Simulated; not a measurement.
# Lu_Sr-I_O in SrO (Fm-3m), charge −1, part 2 of 2

How does the lattice of SrO (Fm-3m) respond to Lu_Sr-I_O at charge −1, and which states lie at the filling edge? The model is a cell of 54 host atoms with 1 Sr and 1 O taken out and 1 Lu and 1 I put in.

Plane-wave PAW DFT, r2SCAN; relaxation and single points of a defect supercell at fixed charge in a uniform background.

So far: Starting point; Relaxation, r2SCAN.

## 3. Single point

Level of this step: plane-wave PAW DFT, r2SCAN; single point of a charged defect supercell on the structure relaxed with r2SCAN; PAW set soft_1.

The relaxed structure is kept and the sampling changed to a 2×2×2 shifted mesh. This run also reports how far each state near the gap is spread, and the spin density at the nuclei.

The sampling is now a 2×2×2 shifted mesh.

File qm1_M1.point/input.yaml:

```yaml
crystal:
  checkpoint: "../qm1_M1.relax.run"
  host: checkpoint
total_charge: -1
basis:
  ecutwfc: 500
  xc_grid: 2
hamiltonian:
  xc: r2scan
  pseudopotentials: { kind: paw, paw: { folder: soft_1 } }
kpoints:
  mp_grid: { grid: [2, 2, 2], shift: [0.5, 0.5, 0.5] }
magnetization:
  spin_polarized: true
  initial_magnetization: 1
  spin_locking: { lock_magnetization: hard }
scf:
  occupations: { method: fermi_dirac, width: 0.01 }
  max_iter: 60
output:
  forces: true
  eigenvalues: true
  charged_corrections:
    epsilon: 3.86
    static_epsilon: 21.43
    defect_position: [0.416667, 0.583333, 0.583333]
  eigenstates: { localisation: true }
  populations: true
  efg: {}
  band_densities: [{ bands: [v1, v1] }, { bands: [c1, c1] }]
  write_density: true
  write_potential: true
  volumetric_format: npy
checkpoint:
  read: "../qm1_M1.relax.run"
  write: "../qm1_M1.point.run"
  compress: false
  write_wavefunctions: false
  write_every: 100000
```

Command:

```
$ dft run input.yaml --threads 4 --pin off --max-ram 15073MiB --backend cpu --events-out ev --progress --plain --runs-dir out
```

Numbers of over 12 decimals in the logs are rounded to 6 here.

What it wrote:

```text
[...]
crystal.checkpoint: the structure is that of <dir>, a `relax` run, at its step 9: its result, under r2scan at a charge of -1 e; 54 atoms read, 0 with a starting moment; crystal.structure_sha256 for this input is
Lu: projections on atomic orbitals take those of the free atom [Kr 4d10] 4f14 5s2 5p6 5d1 6s2, of charge +0.00 (hamiltonian.pseudopotentials.projection_atoms); the dataset's partial waves leave at most 4.6e-5 of an orbital's norm unspanned inside its sphere
Sr, I, Lu: output.efg is read without spin–orbit coupling, which moves field gradients at and beside such atoms by some per cent and up to a factor of two; PAW files take it under magnetization.noncollinear and magnetization.spin_orbit
[...]
Crystal: 54 atoms, lattice volume = 927.516 Å³
Basis set: ecut = 500 eV, 23505 PW (Γ), exchange–correlation on 160×160×160 points (8 copies of the dense FFT grid, shifted against one another)
Bands: 284, of which v1, the nominal top of the filled ones, is band 230 counted from 1 (229 counted from 0)
Symmetry: 1 space group operations
[...]
k-points: 4 of 8 (time reversal used)
[...]
Stability of the state it starts from, as read at its close in the collinear treatment: not read, because the mixer in use, unlike msr1, does not test its closes by its own steps (another_mixer); its run was given moments
Starting moments: Σ|m| = 1 μB on 54 of 54 sites; this step starts from the density that it was given
[...]
SCF iter   1: F=—  HF=-129562.133569 eV  |F-HF|=—  |Δ(HF+E_count)|=         —  Δρ=7.02e-4 (↑7.02e-4 ↓6.83e-4)  dr2=2.38e-2  dr2_τ=1.06e-4  dr2_m=1.17e-3  M=1.000 μB ∫|m|=1.108 μB  β_m=1.20  ethr=5.09e-6  ⟨swp⟩=9.4  Hψ=20779  notcnv=0  defer=87
[...]
spin=Collinear: Kerker preconditioning applied to the charge; magnetization (m = ρ↑ − ρ↓) channel mixes plain (no charge-response kernel on spin).
SCF iter   2: F=—  HF=-129562.139216 eV  |F-HF|=—  |Δ(HF+E_count)|=   5.65e-3  Δρ=4.70e-4 (↑4.21e-4 ↓4.70e-4)  dr2=1.55e-2  dr2_τ=2.77e-5  dr2_m=6.38e-5  M=1.000 μB ∫|m|=1.096 μB  β_m=1.20  ethr=5.09e-6  ⟨swp⟩=6.6  Hψ=4543  notcnv=0  defer=3  κ⁻¹=1.0e0(r=1)
[...]
SCF iter  11: F=-129562.139735 eV  HF=-129562.139735 eV  |F-HF|=3.74e-9  |Δ(HF+E_count)|=   7.57e-9  Δρ=8.58e-7 (↑8.58e-7 ↓8.45e-7)  dr2=1.89e-8  dr2_τ=2.35e-10  dr2_m=1.72e-10  M=1.000 μB ∫|m|=1.088 μB  ethr=1.23e-11  ⟨swp⟩=10.0  Hψ=14040  notcnv=0
SCF 1 converged in 11 iterations: F = -129562.139735 eV  dr2 = 1.89e-8
[...]
this state was not tested for a lower state beside it, because the mixer in use, unlike msr1, does not test its closes by its own steps (another_mixer; see scf.mixing.algorithm and scf.lower_state_search)
SCF converged after 11 iterations
Magnetization: 1.0000 μB (230.0000 up, 229.0000 down)
Absolute magnetization: 1.0852 μB (∫|ρ↑−ρ↓|, with the PAW one-centre terms)
[...]
Per-site moments (μB) at R_I (Å): [(0.00833248, 1.052709), (-0.00176754, 0.980231), (0.0072536, 1.064258), [... 51 left out ...]
Free energy (F): -129562.139735 eV
[...]
Internal energy: -129562.131820 eV  (E = F + TS)
E sigma→0 (E₀):  -129562.135778 eV
Entropy (-TS):   -0.007915 eV (-0.147 meV/atom)
Fermi energy:    12.283800 (↑ 12.468388, ↓ 12.076804) eV
[...]
--- Forces (eV/Å), atoms counted from 1 ---
  atom   1  Sr     0.07180968    -0.04554897    -0.04467369
  atom   2  O     -0.02226597     0.01004175     0.00932941
  [... 8 atoms left out ...]
  atom  11  Sr    -0.00940808    -0.07258069     0.11074235
  [... 3 atoms left out ...]
  atom  15  Sr    -0.01129150     0.11621875    -0.07487702
  [... 11 atoms left out ...]
  atom  27  Lu     0.06940737    -0.04985186    -0.06014426
  [... 1 atom left out ...]
  atom  29  Sr     0.05169611    -0.10693361     0.12483315
  atom  30  O     -0.01829297     0.11549002    -0.02588479
  [... 2 atoms left out ...]
  atom  33  Sr     0.05309904     0.12137239    -0.10246628
  atom  34  O     -0.02305703    -0.04157569     0.11323250
  [... 1 atom left out ...]
  atom  36  I      0.00362349    -0.01284675    -0.01385402
  [... 11 atoms left out ...]
  atom  48  O     -0.00666981     0.02699095    -0.03628717
  [... 3 atoms left out ...]
  atom  52  O     -0.00725649    -0.03726606     0.02554291
  [... 2 atoms left out ...]
  max |Σ_I F_I| component: 1.15e-3 eV/Å
--- PAW observables at the nuclei: V_zz in 10²¹ V/m², potentials from the cell's mean, atoms counted from 1 ---
  [... 20 lines on atoms farther from the defect left out ...]
  atom  11  Sr V_zz =    -5.596452   η = 0.7074   by run symmetry: allowed
            electrostatic potential = -5511.700281 V   contact ρ = 414136.037884 e/Å³   contact ρ_s (e/Å³): all electrons -0.072902, valence -0.083269
  [... 6 lines on atoms farther from the defect left out ...]
  atom  15  Sr V_zz =    -5.618120   η = 0.7080   by run symmetry: allowed
[...]
atom  27  Lu V_zz =    +0.621331   η = 0.8640   by run symmetry: allowed
[...]
atom  29  Sr V_zz =    -5.591785   η = 0.7531   by run symmetry: allowed
[...]
atom  30  O  V_zz =    +2.050624   η = 0.2962   by run symmetry: allowed
[...]
atom  33  Sr V_zz =    -5.580033   η = 0.7626   by run symmetry: allowed
[...]
atom  34  O  V_zz =    +2.016143   η = 0.3018   by run symmetry: allowed
[...]
atom  36  I  V_zz =    +7.180332   η = 0.1189   by run symmetry: allowed
[...]
atom  48  O  V_zz =    +2.002229   η = 0.2624   by run symmetry: allowed
[...]
atom  52  O  V_zz =    +1.992574   η = 0.2621   by run symmetry: allowed
[...]
--- Charged-cell corrections in eV (Makov–Payne, q = -1.000 e, ε = 3.860 of the electrons, 21.430 with the ions) ---
[...]
E_corr1          = +0.552417  (monopole, q²α_M/2εL)
  F Makov-Payne    = n/a  (the rows are of the electrons' constant alone; dft place-levels tells what screens the charge)
[...]
--- Band table (eV; the first three rows and the last of 8) ---
[...]
[... further k-points left out ...]
--- Löwdin populations: 54 sites ---
  site symbol       q [e]    m [muB]
     0     Sr      8.3275     0.0011
     1      O      7.3714    -0.0026
  [... 8 atoms left out ...]
    10     Sr      8.3246     0.0022
  [... 3 atoms left out ...]
    14     Sr      8.3245     0.0022
  [... 11 atoms left out ...]
    26     Lu     24.4493     0.0617
  [... 1 atom left out ...]
    28     Sr      8.3244     0.0018
    29      O      7.1954    -0.0005
  [... 2 atoms left out ...]
    32     Sr      8.3244     0.0018
    33      O      7.1931    -0.0005
  [... 1 atom left out ...]
    35      I     17.3721    -0.0022
  [... 11 atoms left out ...]
    47      O      7.1945    -0.0000
  [... 3 atoms left out ...]
    51      O      7.1939    -0.0000
  [... 2 atoms left out ...]
  spilling = 0.021993 (of n_electrons = 459.000000)
--- Band densities, each state counted as filled ---
  window                                       electrons  max residual (eV)  cut levels
  bands: [v1, v1]                    1.000000 + 1.000000             1.6e-4           0
  bands: [c1, c1]                    1.000000 + 1.000000             2.1e-4           0
```

It took 5.5 min on 4 threads of Arm Neoverse V2, shared host; peak memory 6.9 GiB.

In the SCF lines HF is the Harris–Foulkes energy and dr2 the Hartree energy of the density residual, in eV; the loop may stop once dr2 is under the threshold and the program's other checks hold. Hψ counts applications of the Hamiltonian.

Under r2SCAN at a 2×2×2 shifted mesh the largest force component on this structure is 0.12 eV/Å, so it isn't at rest in these settings.

States next to the filling edge at the first k-point, on the run's own zero (eigenstates.tsv). The participation number counts the atoms that a state is spread over, of 54; bands count from 0.

| spin | band | energy (eV) | occupation | participation | largest share on | share |
| --- | --- | --- | --- | --- | --- | --- |
| down | 223 | 7.843 | 1.00 | 19.5 | O50 | 0.09 |
| down | 224 | 7.850 | 1.00 | 11.7 | O10 | 0.17 |
| down | 225 | 7.867 | 1.00 | 11.7 | O28 | 0.14 |
| down | 226 | 7.928 | 1.00 | 12.9 | O10 | 0.14 |
| down | 227 | 7.943 | 1.00 | 17.1 | O10 | 0.10 |
| down | 228 | 12.054 | 0.90 | 47.4 | Sr33 | 0.03 |
| down | 229 | 12.099 | 0.10 | 46.8 | Sr5 | 0.03 |
| down | 230 | 12.222 | 0.00 | 44.2 | I36 | 0.05 |
| down | 231 | 12.525 | 0.00 | 45.1 | I36 | 0.04 |
| down | 232 | 12.528 | 0.00 | 46.6 | Sr33 | 0.04 |
| down | 233 | 12.782 | 0.00 | 50.8 | Sr41 | 0.03 |
| up | 226 | 7.928 | 1.00 | 12.9 | O10 | 0.14 |
| up | 227 | 7.942 | 1.00 | 17.1 | O10 | 0.10 |
| up | 228 | 12.000 | 1.00 | 47.2 | Sr17 | 0.03 |
| up | 229 | 12.048 | 1.00 | 46.5 | Sr5 | 0.03 |
| up | 230 | 12.171 | 1.00 | 43.6 | I36 | 0.05 |
| up | 231 | 12.475 | 0.34 | 46.5 | Sr29 | 0.04 |
| up | 232 | 12.477 | 0.30 | 45.0 | I36 | 0.04 |
| up | 233 | 12.735 | 0.00 | 50.6 | Sr41 | 0.03 |
| up | 234 | 12.802 | 0.00 | 46.5 | Sr3 | 0.03 |
| up | 235 | 13.040 | 0.00 | 48.0 | Sr11 | 0.03 |
| up | 236 | 13.115 | 0.00 | 47.7 | Sr5 | 0.04 |

Valence electrons by atom (Löwdin), nearest atoms first, with the excess over far atoms of the same element, which can also hold differences between inequivalent host sites (the log counts sites from 0):

| atom | distance from the centre (Å) | electrons | excess |
| --- | --- | --- | --- |
| I36 | 1.23 | 17.372 | - |
| Lu27 | 1.60 | 24.449 | - |
| O34 | 2.69 | 7.193 | -0.179 |
| O30 | 2.69 | 7.195 | -0.177 |
| O52 | 2.70 | 7.194 | -0.179 |
| O48 | 2.70 | 7.195 | -0.178 |
| Sr15 | 3.17 | 8.324 | -0.003 |
| Sr33 | 3.17 | 8.324 | -0.003 |

The atoms' spheres hold 0.24 of the 1 μB, none over 0.02 μB.

Contact couplings A = (2/3) μ0 ge μB gN μN ρs / (2S h), for each element's most abundant magnetic isotope:

| atom | isotope | distance from the centre (Å) | contact spin density (e/Å³) | A (MHz) |
| --- | --- | --- | --- | --- |
| I36 | 127I | 1.23 | -0.416 | -55.5 |
| Lu27 | 175Lu | 1.60 | -0.180 | -13.6 |
| Sr17 | 87Sr | 4.16 | -0.104 | 3.0 |
| Sr13 | 87Sr | 5.32 | -0.0806 | 2.3 |
| Sr5 | 87Sr | 5.31 | -0.0806 | 2.3 |
| Sr41 | 87Sr | 5.32 | -0.0782 | 2.3 |
| Sr49 | 87Sr | 5.31 | -0.0781 | 2.2 |
| Sr11 | 87Sr | 3.17 | -0.0729 | 2.1 |
| Sr29 | 87Sr | 3.18 | -0.0729 | 2.1 |
| Sr33 | 87Sr | 3.17 | -0.0728 | 2.1 |

Valence density in the ac plane at fractional y = 0.583, through the centre. It is the smooth field of the valence electrons, not physical close to the nuclei.

Ten even steps from '0' (0.0 e/Å³) to '9' (1.9 e/Å³), each cell a mean:
```
1211000000012100000001211000000
0010000000000100000000010000000
0111000000000111000000112100000
0123210000000133100000135420000
0023321011110123210000136852000
1111111123332111110111113552111
4310000124674210000134211111112
3431000013697320000024421000001
1221000001245321000001211000000
0010000000112211000000010000000
0012100000001110000000122100000
0025531000000111000000145420000
0025763100100133100100136751000
1112453112332123311332113542111
3311111102697311112488410111012
3421000001389510000269620000001
1221000000123310000013320000000
0010000000001100000000110000000
0012100000001221000000122100000
0135531000002564100000146520000
0025863100001477410000137852000
1112453101111145421111113552111
4311111101332111110134211111112
3421000001243100000024421000001
```
Columns run along a (10.9 Å), rows up along c (10.9 Å).

Electrostatic potential energy in the ac plane at fractional y = 0.583, through the centre. With pseudopotentials it is smooth inside the atoms' cores, unlike the true potential.

Ten even steps from '_' (-18 eV) to '@' (13 eV), each cell a mean:
```
@@@@@@@@@@@@@@@@@@@@@@@@@@@@@@@@@@@@@@@@@@@@@@@@@@@@@@@@@@@@@@
@@%%%%@@@@@@@@@@@@@@@@@@@@%%%%@@@@@@@@@@@@@@@@%%@@@@@@@@@@@@@@
%%##**####%%@@@@@@@@@@%%%%##**##%%%%@@@@@@%%##****##%%@@@@@@%%
%%**++==++##%%@@@@@@@@%%##**++++**%%@@@@@@%%**==::--++##@@@@@@
@@%%**++==**##%%%%%%%%%%%%**++==++##%%@@@@@@##++..__::**%%@@@@
@@@@%%##****####**==--==**####****##%%@@@@@@@@##++::::++##@@@@
%%@@@@@@%%%%%%%%**..____..++##%%%%%%@@@@@@@@@@@@%%##****%%@@@@
@@%%@@@@@@@@@@@@%%==______..##%%@@@@@@@@@@%%%%@@@@@@%%%%@@@@@@
@@@@@@@@@@@@@@@@@@%%++..__::**%%@@@@@@@@@@@@@@@@@@@@@@@@@@@@@@
@@@@@@@@@@@@@@@@@@@@%%##++**##%%@@@@@@@@@@@@@@%%@@@@@@@@@@@@@@
%%##****##%%@@@@@@@@@@%%######%%@@@@@@@@@@%%##****##%%@@@@@@@@
%%##++::::++##%%@@@@@@%%##******%%@@@@@@@@%%**==::--**%%@@@@@@
@@%%**::__..++##@@@@@@@@%%**====++%%@@@@@@@@##==..__::**%%@@@@
@@@@%%**--::==##@@@@@@%%%%##++--==**%%@@%%@@@@##++::--**%%@@@@
@@@@@@%%##****##@@@@**::==%%##****##%%##----%%@@%%##**##%%@@@@
@@%%@@@@@@%%%%%%@@@@%%==::##@@%%%%%%%%@@**::**@@@@@@%%%%@@@@@@
@@@@@@@@@@@@@@@@@@@@@@@@%%@@@@@@@@@@@@@@@@%%%%@@@@@@@@@@@@@@@@
@@@@%%@@@@@@@@@@@@@@@@@@%%%%@@@@@@@@@@@@@@@@%%%%%%@@@@@@@@@@@@
%%##****##%%%%@@@@@@%%%%##****##%%@@@@@@@@%%##****##%%@@@@@@@@
%%##++::::++##%%@@@@@@##**--..--**%%@@@@@@%%**==..::++##@@@@@@
@@%%**::__..++##@@@@@@%%##--____--##@@@@@@@@##==____::**%%@@@@
@@@@%%**--::==##@@@@@@@@%%**==::--**%%@@@@@@@@##++::::++##@@@@
%%@@@@%%##****##@@@@@@@@@@@@##****##%%@@@@%%@@@@%%##****%%@@@@
@@%%@@@@@@%%%%%%@@@@@@%%@@@@@@%%%%%%@@@@@@%%%%@@@@@@%%%%%%@@@@
```
Columns run along a (10.9 Å; values clipped at the 3rd and 97th percentile), rows up along c (10.9 Å).

From the caveats of place-levels on the r2SCAN run of this state at a 2×2×2 shifted mesh, each cut to its opening words:

- charge −1 (1 μB): it parts from the run at its places by a charge that spreads by about 3.6 Å along one vector (1.5 Å or more is wide), by its potential at epsilon 3.86, taken [...]
- charge −1 (1 μB): a band-filling correction moves a carrier to the host's band edge, which changes its energy by -0.500 eV
- charge −1 (1 μB): its alignment with the host at atomic sites is doubtful: the cell is too small to show whether the defect's potential has decayed: take a larger one
- charge −1 (1 μB): the host's ions (past the first shell or, of a walk that freed a part, those that it held) aren't shown at rest: they stand up to 0.289 Å off their sites, 0.61 [...]
- charge −1 (1 μB): the far atoms show a dipole or second moment of the defect's charge, for which the correction takes or leaves out 4.209 eV: further moments aren't read, and [...]
- charge −1 (1 μB): its moments are held at its close (magnetization.spin_locking), by a field of 0.196 eV a Bohr magneton, and its energy and levels are of the state that this [...]
- charge −1 (1 μB): flagged: stability check not made

## 4. Outcome

```yaml
charge: −1
total_moment: 1.00 μB, locked in the input
energy_gained_in_the_first_finished_relaxation_of_this_state_as_set_up: 5.95 eV, from the randomly displaced start
largest_displacement_from_the_ideal_sites: 0.32 Å
atoms_nearest_to_the_centre: I 1.23, Lu 1.60, O 2.69, O 2.69, O 2.70, O 2.70 Å
states_at_the_filling_edge: filled in part
```

What this shows: At charge −1 the cell relaxes by 5.95 eV from its start (a figure that depends in part on that start) in its first finished relaxation; after the last one (r2SCAN) atoms stand up to 0.32 Å from the ideal sites. place-levels (r2SCAN) holds charge −1 at 1 μB, and puts (0/−1) at 3.80 eV (with band filling) (no change of the lowest state) above the valence top, with a gap of 3.80 eV. The energy fell by 5.949 eV from the randomly displaced start; against the sites as typed, Sr15 ends farthest off, by 0.32 Å, once the mean shift is taken out. Against a neutral run at the same places, place-levels reads the difference in charge as wide (3.58 Å where it is widest against the cell, wide from 1.55 Å); the carrier so read can be that of either run. Under r2SCAN at a 2×2×2 shifted mesh, some levels at the filling edge are filled in part, under a smearing of 0.01 eV. Under r2SCAN at a 2×2×2 shifted mesh, the place-levels run that reads this state adds a band-filling term of -0.50 eV, which it does where it finds carriers beyond a band edge of the host. Under r2SCAN the spin or a carrier reads as spread out; as far as it is, those hyperfine couplings shrink as the cell grows and aren't those of a centre alone. Limits: r2SCAN makes the gap too small and tends to spread out bound carriers; spin–orbit coupling, which can matter with heavy atoms, is left out; force components of up to 0.12 eV/Å remain in a run at the final settings.

[Logs are printed without paths, hosts, clocks, repeated set-up lines and the standing remarks that a program may print on its own settings, such as how far it seeks lower states.]

[Hosts, paths, dates, database ids (printed as entryN), source tags and the programs' standing remarks are cut or masked in the printed files.]

[A defect's name tells the site on which it was built; relaxed atoms can leave that site.]

[For some hosts the program warned that the k-mesh of the response run may be too coarse for force constants and the static dielectric constant; such warnings are not shown here.]
